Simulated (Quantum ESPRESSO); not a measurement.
# Carriers in GaAs (3C polytype, cell built by hand)

Aim: where do the bands of GaAs (3C polytype, cell built by hand) have their extrema, how heavy are electrons and holes, and what Seebeck coefficient follows?

Program: Quantum ESPRESSO 7.5. Level of theory: DFT PBEsol, scalar-relativistic, plane waves, GBRV ultrasoft pseudopotentials. Results are calculated unless marked as measured.

The experiments to compare with:

For GaAs, zincblende (commercial semi-insulating (001) wafer, relaxed), “Investigation of Radiation Effect on Structural and Optical Properties of GaAs under High-Energy Electron Irradiation” (2022, pmc:9457441) gives, by high-resolution XRD, reciprocal space mapping: lattice constant a (cubic a from (004) reciprocal space maps; peak position was aligned …) 5.653 Å [Peak position aligned to 66.049 deg for all samples, so the value is effectively fixed by …].

For GaAs, zincblende (semi-insulating GaAs(001) reference substrate, 300 K), “Evidence of valence band perturbations in GaAsN/GaAs(001): A combined variable-angle spectroscopic ellipsometry and modulated photoreflectance investigation” (2008, arxiv:0805.2212) gives, by modulated photoreflectance, low-field lineshape fit: band gap (direct gap E0 at Gamma from PR) 1.418 ± 0.005 eV.

## Step 1: Set-up

It takes space group F-43m (No. 216, cubic). The conventional cell has a = 5.654 Å, b = 5.654 Å, c = 5.654 Å, α = 90.00°, β = 90.00°, γ = 90.00°. Ga has 4 As at 2.45 Å nearest. Nearest to As lie 4 Ga at 2.45 Å. Farther neighbours are not listed.

## Step 2: A first look on a coarse mesh

A coarse mesh with broad smearing shows cheaply whether there is a gap and how far the cell is from rest. The later settings follow from it.

Input file probe.in:

```
&CONTROL
  calculation = 'scf'
  prefix      = 'x'
  outdir      = './tmp'
  pseudo_dir  = './pseudo'
  tprnfor     = .true.
  tstress     = .true.
  verbosity   = 'high'
/
&SYSTEM
  ibrav       = 0
  nat         = 2
  ntyp        = 2
  ecutwfc     = 45.0
  ecutrho     = 270.0
  occupations = 'smearing'
  smearing    = 'gaussian'
  degauss     = 0.01
/
&ELECTRONS
  conv_thr         = 1.0d-07
  mixing_beta      = 0.7
  electron_maxstep = 100
/
ATOMIC_SPECIES
 Ga     69.7230  Ga.upf
 As     74.9216  As.upf
CELL_PARAMETERS angstrom
     0.000000000    2.827013000    2.827013000
     2.827013000    0.000000000    2.827013000
     2.827013000    2.827013000    0.000000000
ATOMIC_POSITIONS crystal
 Ga     0.000000000   0.000000000   0.000000000
 As     0.750000000   0.750000000   0.750000000
K_POINTS automatic
 6 6 6 0 0 0
```

Launch:

```console
> OMP_NUM_THREADS=1 mpirun -n 4 pw.x -nk 4 -in probe.in > probe.out
```

What it wrote:

```text
Program PWSCF v.7.5

     This program is part of the open-source Quantum ESPRESSO suite
     for quantum simulation of materials; please cite
         "P. Giannozzi et al., J. Phys.:Condens. Matter 21 395502 (2009);
         "P. Giannozzi et al., J. Phys.:Condens. Matter 29 465901 (2017);
         "P. Giannozzi et al., J. Chem. Phys. 152 154105 (2020);
     in publications or presentations arising from this work. More details at

     Message from routine setup:
     using ibrav=0 with symmetry is DISCOURAGED, use correct ibrav instead

     G-vector sticks info
     --------------------
     sticks:   dense  smooth     PW     G-vecs:    dense   smooth      PW
     Sum        1069     703    211                22995    12387    2109

     Using Slab Decomposition

     bravais-lattice index     =            0
     lattice parameter (alat)  =       7.5551  a.u.
     unit-cell volume          =     304.9369 (a.u.)^3
     number of atoms/cell      =            2
     number of atomic types    =            2
     number of electrons       =        24.00
     number of Kohn-Sham states=           16
     kinetic-energy cutoff     =      45.0000  Ry
     charge density cutoff     =     270.0000  Ry
     scf convergence threshold =      1.0E-07
     mixing beta               =       0.7000
     number of iterations used =            8  plain     mixing
     Exchange-correlation= SLA  PW   PSX  PSC
                           (   1   4  10   8   0   0   0)

     celldm(1)=   7.555125  celldm(2)=   0.000000  celldm(3)=   0.000000
     celldm(4)=   0.000000  celldm(5)=   0.000000  celldm(6)=   0.000000

     crystal axes: (cart. coord. in units of alat)
               a(1) = (   0.000000   0.707107   0.707107 )
               a(2) = (   0.707107   0.000000   0.707107 )
               a(3) = (   0.707107   0.707107   0.000000 )

     reciprocal axes: (cart. coord. in units 2 pi/alat)
               b(1) = ( -0.707107  0.707107  0.707107 )
               b(2) = (  0.707107 -0.707107  0.707107 )
               b(3) = (  0.707107  0.707107 -0.707107 )

     PseudoPot. # 1 for Ga read from file:
     ./pseudo/Ga.upf
     Pseudo is Ultrasoft + core correction, Zval = 19.0
     Using radial grid of  871 points,  6 beta functions with:
                l(1) =   0
                l(2) =   0
                l(3) =   1
                l(4) =   1
                l(5) =   2
                l(6) =   2
     Q(r) pseudized with  8 coefficients,  rinner =    1.250   1.250   1.250
                                                       1.250   1.250

     PseudoPot. # 2 for As read from file:
     ./pseudo/As.upf
     Pseudo is Ultrasoft + core correction, Zval =  5.0
     Using radial grid of  875 points,  6 beta functions with:
                l(1) =   0
                l(2) =   0
                l(3) =   1
                l(4) =   1
                l(5) =   2
                l(6) =   2
     Q(r) pseudized with  8 coefficients,  rinner =    1.300   1.300   1.300
                                                       1.300   1.300

     atomic species   valence    mass     pseudopotential
     Ga               19.00    69.72300     Ga( 1.00)
     As                5.00    74.92160     As( 1.00)

     24 Sym. Ops. (no inversion) found

                                    s                        frac. trans.

      isym =  1     identity

 cryst.   s( 1) = (     1          0          0      )
                  (     0          1          0      )
                  (     0          0          1      )

 cart.    s( 1) = (  1.0000000 -0.0000000  0.0000000 )
                  ( -0.0000000  1.0000000  0.0000000 )
                  ( -0.0000000  0.0000000  1.0000000 )

      isym =  2     180 deg rotation - cart. axis [0,0,1]

 cryst.   s( 2) = (     0          1         -1      )
                  (     1          0         -1      )
                  (     0          0         -1      )

 cart.    s( 2) = ( -1.0000000  0.0000000  0.0000000 )
                  (  0.0000000 -1.0000000  0.0000000 )
                  (  0.0000000 -0.0000000  1.0000000 )

      isym =  3     180 deg rotation - cart. axis [0,1,0]

 cryst.   s( 3) = (     0         -1          1      )
                  (     0         -1          0      )
                  (     1         -1          0      )

 cart.    s( 3) = ( -1.0000000 -0.0000000 -0.0000000 )
                  (  0.0000000  1.0000000 -0.0000000 )
                  (  0.0000000  0.0000000 -1.0000000 )

      isym =  4     180 deg rotation - cart. axis [1,0,0]

 cryst.   s( 4) = (    -1          0          0      )
                  (    -1          0          1      )
                  (    -1          1          0      )

 cart.    s( 4) = (  1.0000000  0.0000000 -0.0000000 )
                  ( -0.0000000 -1.0000000 -0.0000000 )
                  ( -0.0000000 -0.0000000 -1.0000000 )

      isym =  5     120 deg rotation - cart. axis [-1,-1,-1]

 cryst.   s( 5) = (     0          0          1      )
[...]
cart.    s( 5) = (  0.0000000  1.0000000 -0.0000000 )
[...]
isym =  6     120 deg rotation - cart. axis [-1,1,1]

 cryst.   s( 6) = (     1         -1          0      )
[...]
cart.    s( 6) = ( -0.0000000 -1.0000000 -0.0000000 )
[...]
isym =  7     120 deg rotation - cart. axis [1,1,-1]

 cryst.   s( 7) = (    -1          1          0      )
[...]
cart.    s( 7) = ( -0.0000000  1.0000000  0.0000000 )
[...]
isym =  8     120 deg rotation - cart. axis [1,-1,1]

 cryst.   s( 8) = (     0          0         -1      )
[...]
cart.    s( 8) = (  0.0000000 -1.0000000  0.0000000 )
[...]
isym =  9     120 deg rotation - cart. axis [1,1,1]

 cryst.   s( 9) = (     0          1          0      )
[...]
cart.    s( 9) = ( -0.0000000  0.0000000  1.0000000 )
[...]
isym = 10     120 deg rotation - cart. axis [-1,1,-1]

 cryst.   s(10) = (    -1          0          1      )
[...]
cart.    s(10) = (  0.0000000 -0.0000000  1.0000000 )
[...]
isym = 11     120 deg rotation - cart. axis [1,-1,-1]

 cryst.   s(11) = (     1          0         -1      )
[...]
cart.    s(11) = (  0.0000000  0.0000000 -1.0000000 )
[...]
isym = 12     120 deg rotation - cart. axis [-1,-1,1]

 cryst.   s(12) = (     0         -1          0      )
[...]
-86.9737 -86.9733 -86.9733  -7.6097  -7.5802  -7.5802  -7.5059  -7.5059
    -5.2711   4.4218   6.7792   6.7792   8.7388  11.4076  11.4076  11.7806

     occupation numbers
     1.0000   1.0000   1.0000   1.0000   1.0000   1.0000   1.0000   1.0000
     1.0000   1.0000   1.0000   1.0000   0.0000   0.0000   0.0000   0.0000

          k = 0.2357 0.2357-0.2357 (  1540 PWs)   bands (ev):

   -86.9739 -86.9733 -86.9733  -7.6503  -7.5702  -7.5702  -7.5040  -7.5040
    -4.4374   1.7472   6.2311   6.2311   8.3058  11.8159  11.8159  14.3158

     occupation numbers
     1.0000   1.0000   1.0000   1.0000   1.0000   1.0000   1.0000   1.0000
     1.0000   1.0000   1.0000   1.0000   0.0000   0.0000   0.0000   0.0000

          k =-0.3536-0.3536 0.3536 (  1538 PWs)   bands (ev):

   -86.9736 -86.9734 -86.9734  -7.6683  -7.5665  -7.5665  -7.5016  -7.5016
    -3.8135   0.4791   6.0160   6.0160   8.0855  11.7464  11.7464  14.7667

     occupation numbers
     1.0000   1.0000   1.0000   1.0000   1.0000   1.0000   1.0000   1.0000
     1.0000   1.0000   1.0000   1.0000   0.0000   0.0000   0.0000   0.0000

          k = 0.2357 0.0000-0.0000 (  1531 PWs)   bands (ev):

[...]
occupation numbers
[...]
k = 0.3536 0.1179-0.1179 (  1549 PWs)   bands (ev):

[...]
occupation numbers
[...]
k =-0.2357-0.4714 0.4714 (  1555 PWs)   bands (ev):

[...]
occupation numbers
[...]
k =-0.1179-0.3536 0.3536 (  1557 PWs)   bands (ev):

[...]
occupation numbers
[...]
k = 0.0000-0.2357 0.2357 (  1558 PWs)   bands (ev):

[...]
occupation numbers
[...]
k = 0.4714 0.0000-0.0000 (  1580 PWs)   bands (ev):

[...]
occupation numbers
[...]
k =-0.1179-0.5893 0.5893 (  1567 PWs)   bands (ev):

[...]
occupation numbers
[...]
k =-0.0000-0.4714 0.4714 (  1550 PWs)   bands (ev):

[...]
occupation numbers
[...]
k =-0.7071 0.0000 0.0000 (  1588 PWs)   bands (ev):

[...]
occupation numbers
[...]
k =-0.2357-0.4714 0.7071 (  1564 PWs)   bands (ev):

[...]
occupation numbers
[...]
k =-0.1179-0.3536 0.5893 (  1556 PWs)   bands (ev):

   -86.9738 -86.9737 -86.9736  -7.6817  -7.5580  -7.5465  -7.5139  -7.5018
    -3.2594   0.6338   3.4630   4.6794  10.7193  11.4302  13.3163  14.5105

     occupation numbers
     1.0000   1.0000   1.0000   1.0000   1.0000   1.0000   1.0000   1.0000
     1.0000   1.0000   1.0000   1.0000   0.0000   0.0000   0.0000   0.0000

          k =-0.7071 0.2357 0.0000 (  1558 PWs)   bands (ev):

   -86.9738 -86.9738 -86.9735  -7.6907  -7.5497  -7.5402  -7.5211  -7.4982
    -3.0244   0.4449   3.7835   3.9236  10.3430  10.5545  14.2223  14.5150

     occupation numbers
     1.0000   1.0000   1.0000   1.0000   1.0000   1.0000   1.0000   1.0000
     1.0000   1.0000   1.0000   1.0000   0.0000   0.0000   0.0000   0.0000

     the Fermi energy is     7.4063 ev

!    total energy              =    -455.01947463 Ry
     estimated scf accuracy    <       0.00000003 Ry
     smearing contrib. (-TS)   =      -0.00000603 Ry
     internal energy E=F+TS    =    -455.01946860 Ry

     The total energy is F=E-TS. E is the sum of the following terms:
     one-electron contribution =    -407.11746854 Ry
     hartree contribution      =     211.30591000 Ry
     xc contribution           =     -79.31051797 Ry
     ewald contribution        =    -179.89739208 Ry

     convergence has been achieved in  10 iterations

     Forces acting on atoms (cartesian axes, Ry/au):

     atom    1 type  1   force =     0.00000000    0.00000000    0.00000000
     atom    2 type  2   force =     0.00000000   -0.00000000   -0.00000000
     The non-local contrib.  to forces
     atom    1 type  1   force =     0.00000000    0.00000000   -0.00000000
     atom    2 type  2   force =    -0.00000000   -0.00000000   -0.00000000
     The ionic contribution  to forces
     atom    1 type  1   force =     0.00000000    0.00000000    0.00000000
     atom    2 type  2   force =     0.00000000    0.00000000    0.00000000
     The local contribution  to forces
     atom    1 type  1   force =     0.00000000    0.00000000    0.00000000
     atom    2 type  2   force =     0.00000000   -0.00000000    0.00000000
     The core correction contribution to forces
     atom    1 type  1   force =    -0.00000000   -0.00000000    0.00000000
     atom    2 type  2   force =     0.00000000   -0.00000000   -0.00000000
     The Hubbard contrib.    to forces
     atom    1 type  1   force =     0.00000000    0.00000000    0.00000000
     atom    2 type  2   force =     0.00000000    0.00000000    0.00000000
     The SCF correction term to forces
     atom    1 type  1   force =    -0.00000000    0.00000000    0.00000000
     atom    2 type  2   force =     0.00000000    0.00000000    0.00000000

     Total force =     0.000000     Total SCF correction =     0.000000

     Computing stress (Cartesian axis) and pressure

          total   stress  (Ry/bohr**3)                   (kbar)     P=       -3.13
  -0.00002125   0.00000000   0.00000000           -3.13        0.00        0.00
   0.00000000  -0.00002125  -0.00000000            0.00       -3.13       -0.00
   0.00000000  -0.00000000  -0.00002125            0.00       -0.00       -3.13

     kinetic stress (kbar)   8751.78      0.00     -0.00
                                0.00   8751.78      0.00
                                0.00      0.00   8751.78

     local   stress (kbar)  -7909.72     -0.00     -0.00
                               -0.00  -7909.72     -0.00
                               -0.00     -0.00  -7909.72

     nonloc. stress (kbar)   1410.28      0.00      0.00
                                0.00   1410.28      0.00
                                0.00      0.00   1410.28

     hartree stress (kbar)  33978.80      0.00      0.00
                                0.00  33978.80      0.00
                                0.00      0.00  33978.80

     exc-cor stress (kbar)   9898.40      0.00      0.00
                                0.00   9898.40      0.00
                                0.00      0.00   9898.40

     corecor stress (kbar) -17204.47     -0.00     -0.00
                               -0.00 -17204.47     -0.00
                               -0.00     -0.00 -17204.47

     ewald   stress (kbar) -28928.19      0.00      0.00
                                0.00 -28928.19      0.00
                                0.00      0.00 -28928.19

     hubbard stress (kbar)      0.00      0.00      0.00
                                0.00      0.00      0.00
                                0.00      0.00      0.00

     DFT-D   stress (kbar)      0.00      0.00      0.00
[...]
XDM     stress (kbar)      0.00      0.00      0.00
[...]
dft-nl  stress (kbar)      0.00      0.00      0.00
                                0.00      0.00      0.00
                                0.00      0.00      0.00

     TS-vdW  stress (kbar)      0.00      0.00      0.00
                                0.00      0.00      0.00
                                0.00      0.00      0.00

     MDB     stress (kbar)      0.00      0.00      0.00
                                0.00      0.00      0.00
                                0.00      0.00      0.00

     3D-RISM stress (kbar)      0.00      0.00      0.00
                                0.00      0.00      0.00
                                0.00      0.00      0.00

     Writing all to output data dir ./tmp/x.save/ :
     XML data file, charge density, pseudopotentials, collected wavefunctions

   JOB DONE.
```

The job ended after 3.5 s (4 MPI ranks of Arm Neoverse V2, shared host; peak memory 0.08 GiB; 14 s of CPU time).

This step gave:

```yaml
free_energy: -6190.8553 eV
energy_per_atom: -3095.4276 eV
volume_per_atom: 22.59 Å³
pressure: -0.313 GPa
gap_on_the_ground_state_mesh: 0.4462 eV
```

The cell starts near rest (-0.3 GPa), and the mesh shows a gap of 0.45 eV.

(Part 1 of 6 ends here.)

[Launcher and loader lines and one remark on files are left out of these logs.]

[Logs are printed without paths, hosts, clocks, repeated set-up lines and the standing remarks that a program may print on its own settings, such as how far it seeks lower states.]

[Hosts, paths, dates, database ids (printed as entryN), source tags and the programs' standing remarks are cut or masked in the printed files.]
